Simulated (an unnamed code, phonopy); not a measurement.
# CaS (Oldhamite, Fm-3m): a volume series of phonon spectra, part 4 of 4

Wanted: mode Grüneisen parameters of CaS (Oldhamite) and a free-energy fit over volumes.

Experimental results on record:
- heat capacity C_P per formula unit 47.4 J/mol/K near room temperature (given in “High-Throughput Prediction of Finite-Temperature Properties using the Quasi-Harmonic Approximation”, 2016, arXiv:1603.06924)

unnamed code; DFT LDA, scalar-relativistic, plane waves, PAW.

So far. Step 13 (Lattice dynamics at this volume, V/V0 0.97): No mode is imaginary beyond numerical noise at the solved wavevectors. The highest zone-centre mode (no LO–TO term) moved by +6.4 % for a volume change of -3.0 %. Step 14 (Single point at a scaled cell, V/V0 1.05): The run ends at a pressure of -2.97 GPa.

The database entry behind the starting cell differs from later determinations by our own check (0.1 to 0.3 % short, probably kX units), so it need not match the best structure at ambient conditions.

### Step 15. Lattice dynamics at this volume, V/V0 1.05

Phonons at this volume give one point of F(V, T); meshes stay fixed along the series.

input.yaml

```yaml
crystal:
  lattice:
    - [0.0, 2.8274967757, 2.8274967757]
    - [2.8274967757, 0.0, 2.8274967757]
    - [2.8274967757, 2.8274967757, 0.0]
  atoms:
    - { symbol: Ca, position: [0.0, 0.0, 0.0] }
    - { symbol: S, position: [0.5, 0.5, 0.5] }
kpoints:
  mp_grid: { grid: [8, 8, 8] }
hamiltonian:
  xc: lda
scf:
  occupations: { method: fixed }
output:
  eigenvalues: true
phonons:
  method: dfpt
  dielectric: true
  rigid_motions: translations
  qmesh: [4, 4, 4]
  temperatures: { t_max: 1000, t_step: 50 }
  qpath:
    path:
      - [[0.0, 0.0, 0.0], [0.5, 0.0, 0.5], [0.625, 0.25, 0.625]]
      - [[0.375, 0.375, 0.75], [0.0, 0.0, 0.0], [0.5, 0.5, 0.5], [0.5, 0.25, 0.75], [0.5, 0.0, 0.5]]
    npoints: 10
```

Run with:

```sh
> dft run input.yaml --threads 4 --pin off --max-ram 8192MiB --backend cpu --events-out ev --progress --plain --runs-dir out
```

Numbers of over 12 decimals in the logs are rounded to 6 here.

The log of the run:

```text
[...]
Crystal: 2 atoms, lattice volume = 45.210 Å³
Basis set: ecut = 420 eV, 893 PW (Γ), exchange–correlation on 54×54×54 points (8 copies of the dense FFT grid, shifted against one another)
Bands: 12, of which v1, the nominal top of the filled ones, is band 8 counted from 1 (7 counted from 0)
Symmetry: 48 space group operations
k-points: 59 of 512 (irreducible under 8 space group operations, time reversal used)
[...]
optical modes at Γ + LO–TO along q̂ = [0.0000, 1.0000, 0.0000]:
      ω (cm⁻¹)  modes    IR ((D/Å)²/amu)
        217.73      2            14.4317
        334.93      1             7.2158
  optical modes at Γ + LO–TO along q̂ = [0.0000, 0.0000, 1.0000]:
      ω (cm⁻¹)  modes    IR ((D/Å)²/amu)
        217.73      2            14.4317
        334.93      1             7.2158
--- Phonons (arbitrary-q DFPT): 8 irreducible q on the 4×4×4 mesh ---
[...]
interpolated dispersion: 63 rows × 6 modes
[...]
[key lines of the parts left out:]
SCF converged after 7 iterations
Free energy (F): -2646.679598 eV
Fermi energy:    5.961578 eV
```

Wall time 64 s (4 threads of Arm Neoverse V2, shared host); peak memory 0.86 GiB; 4 min of CPU time.

No mode is imaginary beyond numerical noise at the solved wavevectors. The highest zone-centre mode (no LO–TO term) moved by -10.2 % for a volume change of +5.0 %.

### Step 16. Mode Grüneisen parameters

This step: DFT LDA, scalar-relativistic, plane waves, PAW (phonopy 4.10.0).

This step gave:

```yaml
share_of_modes_with_a_negative_grueneisen_parameter: 0.015
```

Mean Grüneisen, by row:

| T (K) | heat-capacity-weighted mean | root mean square |
| --- | --- | --- |
| 50 | 1.068 | 1.288 |
| 100 | 1.321 | 1.486 |
| 200 | 1.405 | 1.547 |
| 300 | 1.421 | 1.558 |
| 500 | 1.429 | 1.564 |
| 800 | 1.432 | 1.566 |

The mean mode Grueneisen parameter by wavenumber:

| wavenumber (cm⁻¹) | mean mode Grueneisen parameter |
| --- | --- |
| 6 | - |
| 18 | - |
| 29 | 0.985 |
| 41 | 0.435 |
| 53 | 0.881 |
| 65 | 0.736 |
| 76 | 0.943 |
| 88 | 0.722 |
| 100 | 0.719 |
| 112 | 0.714 |
| 123 | 0.69 |
| 135 | 0.737 |
| 147 | 0.99 |
| 158 | 1.08 |
| 170 | 1.39 |
| 182 | 0.745 |
| 194 | 0.944 |
| 206 | 1.39 |
| 217 | 1.61 |
| 229 | 1.87 |
| 241 | 1.95 |
| 252 | 2.05 |
| 264 | 1.81 |
| 276 | 1.31 |
| 288 | 1.18 |
| 299 | 1.11 |
| 311 | 1.07 |
| 323 | 1.06 |
| 335 | 1.06 |
| 346 | 1.07 |

Volume series, by row:

| V/V0 | V (Å³/atom) | pressure (GPa) | E - E0 (meV/atom) | gap (eV) | zero-point energy (meV/atom) | lowest on the path (cm⁻¹) | highest at Gamma without the LO-TO term (cm⁻¹) |
| --- | --- | --- | --- | --- | --- | --- | --- |
| 0.97 | 20.88 | 2.205 | 4.349 | 1.885 | 40.48 | 0 | 258.1 |
| 0.985 | 21.21 | 1.065 | 1.069 | 1.93 | 39.58 | 0 | 250.2 |
| 1 | 21.53 | 0.01 | 0 | 1.973 | 38.68 | 0 | 242.6 |
| 1.015 | 21.85 | -0.967 | 0.977 | 2.014 | 37.81 | 0 | 235 |
| 1.03 | 22.17 | -1.871 | 3.85 | 2.053 | 36.96 | 0 | 227.5 |
| 1.05 | 22.61 | -2.972 | 10.38 | 2.101 | 35.84 | 0 | 217.7 |

The optical frequency at Gamma without the LO-TO term, mode 4 by V/V0:

| V/V0 | optical frequency at Gamma without the LO-TO term, mode 4 (cm⁻¹) |
| --- | --- |
| 0.9700 | 258 |
| 0.9850 | 250 |
| 1.0000 | 243 |
| 1.0150 | 235 |
| 1.0300 | 228 |
| 1.0500 | 218 |

Grüneisen at points, by row:

| point | branch | frequency (cm⁻¹) | mode Grüneisen parameter |
| --- | --- | --- | --- |
| Γ | 4 | 242.5 | 2.1 |
| Γ | 6 | 353 | 1.07 |
| X | 1 | 122.2 | 0.02 |
| X | 3 | 185.1 | 0.22 |
| X | 4 | 250.3 | 2.21 |
| X | 6 | 267.1 | 2.16 |
| U | 1 | 150.1 | 0.98 |
| U | 2 | 173.4 | 0.15 |
| U | 3 | 188.5 | 0.74 |
| U | 4 | 234.9 | 2.16 |
| U | 5 | 262.6 | 1.85 |
| U | 6 | 263 | 2.19 |
| K | 1 | 150.1 | 0.98 |
| K | 2 | 173.4 | 0.15 |
| K | 3 | 188.5 | 0.74 |
| K | 4 | 234.9 | 2.16 |
| K | 5 | 262.6 | 1.85 |
| K | 6 | 263 | 2.19 |
| L | 1 | 173.3 | 2.06 |
| L | 3 | 209.1 | 1.79 |
| L | 5 | 271.7 | 1.13 |
| L | 6 | 284.5 | 1.06 |
| W | 1 | 160.8 | 0.11 |
| W | 3 | 205.9 | 1.68 |
| W | 4 | 231.6 | 1.48 |
| W | 5 | 260.4 | 2.19 |

### Step 17. Free-energy fit

Numbers from this step:

| Property | Result |
| --- | --- |
| volume expansion coefficient at 300 K | 39.87 1e-6/K |
| isothermal bulk modulus at 300 K | 63.56 GPa |
| C_P at 300 K | 23.35 J/mol-atom/K |
| Grüneisen parameter at 300 K | 1.452 |

Energy (each curve on its own zero) against volume; values in meV/atom:

| volume (Å³/atom) | static | F at 0 K | F at 300 K | F at 900 K |
| --- | --- | --- | --- | --- |
| 20.883 | 4.35 | 6.61 | 9.02 | 17.3 |
| 21.206 | 1.07 | 2.42 | 3.92 | 8.98 |
| 21.529 | 0 | 0.46 | 1.03 | 2.88 |
| 21.852 | 0.98 | 0.56 | 0.17 | -1.22 |
| 22.174 | 3.85 | 2.58 | 1.21 | -3.46 |
| 22.605 | 10.4 | 8 | 5.28 | -3.82 |

Phonopy-qha, vinet fit of F(V) at each temperature; no electronic free energy. Qha vinet, by row:

| T (K) | fitted volume (Å³/atom) | alpha_V (1e-6/K) | B_T (GPa) | C_P (J/mol-atom/K) | Grueneisen |
| --- | --- | --- | --- | --- | --- |
| 100 | 21.69 | 19.67 | 66.03 | 12.74 | 1.322 |
| 150 | 21.71 | 29.5 | 65.48 | 18.18 | 1.396 |
| 200 | 21.75 | 34.76 | 64.86 | 20.92 | 1.426 |
| 250 | 21.79 | 37.84 | 64.22 | 22.43 | 1.442 |
| 300 | 21.83 | 39.87 | 63.56 | 23.35 | 1.452 |
| 350 | 21.88 | 41.35 | 62.88 | 23.96 | 1.461 |
| 400 | 21.92 | 42.54 | 62.2 | 24.4 | 1.468 |
| 450 | 21.97 | 43.55 | 61.51 | 24.74 | 1.474 |
| 500 | 22.02 | 44.46 | 60.81 | 25.02 | 1.481 |
| 550 | 22.07 | 45.32 | 60.1 | 25.25 | 1.487 |
| 600 | 22.12 | 46.13 | 59.38 | 25.45 | 1.493 |
| 650 | 22.17 | 46.94 | 58.66 | 25.64 | 1.499 |
| 700 | 22.22 | 47.73 | 57.93 | 25.82 | 1.506 |
| 750 | 22.28 | 48.53 | 57.19 | 25.98 | 1.512 |
| 800 | 22.33 | 49.35 | 56.44 | 26.15 | 1.518 |

Table of volume expansion coefficient, phonopy-qha, Vinet by temperature:

| temperature (K) | volume expansion coefficient, phonopy-qha, Vinet (1e-6/K) |
| --- | --- |
| 75 | 12.4 |
| 100 | 19.7 |
| 125 | 25.4 |
| 150 | 29.5 |
| 175 | 32.5 |
| 200 | 34.8 |
| 225 | 36.5 |
| 250 | 37.8 |
| 275 | 38.9 |
| 300 | 39.9 |
| 325 | 40.7 |
| 350 | 41.4 |
| 375 | 42.0 |
| 400 | 42.5 |
| 425 | 43.1 |
| 475 | 44.0 |
| 500 | 44.5 |
| 525 | 44.9 |
| 550 | 45.3 |
| 575 | 45.7 |
| 600 | 46.1 |
| 625 | 46.5 |
| 650 | 46.9 |
| 675 | 47.3 |
| 700 | 47.7 |
| 725 | 48.1 |
| 750 | 48.5 |
| 775 | 48.9 |
| 800 | 49.4 |
| 825 | 49.8 |

The fit gives a volume expansion of 39.9 × 10⁻⁶/K at 300 K.

### Step 18. Outcome

| Item | Value |
| --- | --- |
| volume expansion coefficient at 300 K | 39.87 1e-6/K |
| isothermal bulk modulus at 300 K | 63.56 GPa |
| C_P at 300 K | 23.35 J/mol-atom/K |
| Grüneisen parameter at 300 K | 1.452 |
| mean mode Grüneisen parameter at 300 K | 1.42 |

**Reading.** Near room temperature CaS (Oldhamite) expands by 39.9 × 10⁻⁶/K in volume by LDA, with C_P = 23.4 J/(mol K) per mole of atoms and B_T = 63.6 GPa. The table stops at 825 K because beyond it the fitted volume comes within 1 % of the largest computed cell, where the fit loses its support. C_P at room temperature is 94 % of the classical 3R an atom. A measured heat capacity per formula unit near room temperature is 47.4 J/mol/K (arXiv:1603.06924); the calculated 46.7 J/mol/K differs by -1 %. The heat-capacity-weighted Grüneisen parameter goes from 1.07 at 50 K to 1.43 at 800 K. Weighting γ by the density of states and each mode's heat capacity at 300 K, modes below 120 cm⁻¹ give about 4 % of the sum of γC that drives the expansion, those up to 240 cm⁻¹ 53 % and the rest 43 %. Among the labelled points γ is largest for branch 4 at X (250 cm⁻¹, 2.2) and smallest for branch 1 at X (122 cm⁻¹, 0.02). The PAW files were made for PBE and are used here under another functional, for which the program regenerates the frozen cores.

[Logs are printed without paths, hosts, clocks, repeated set-up lines and the standing remarks that a program may print on its own settings, such as how far it seeks lower states.]

[Hosts, paths, dates, database ids (printed as entryN), source tags and the programs' standing remarks are cut or masked in the printed files.]

[A step with changed settings may run another functional than the one named; its input shows which.]

[Of the runs on displaced cells, only some may be shown.]
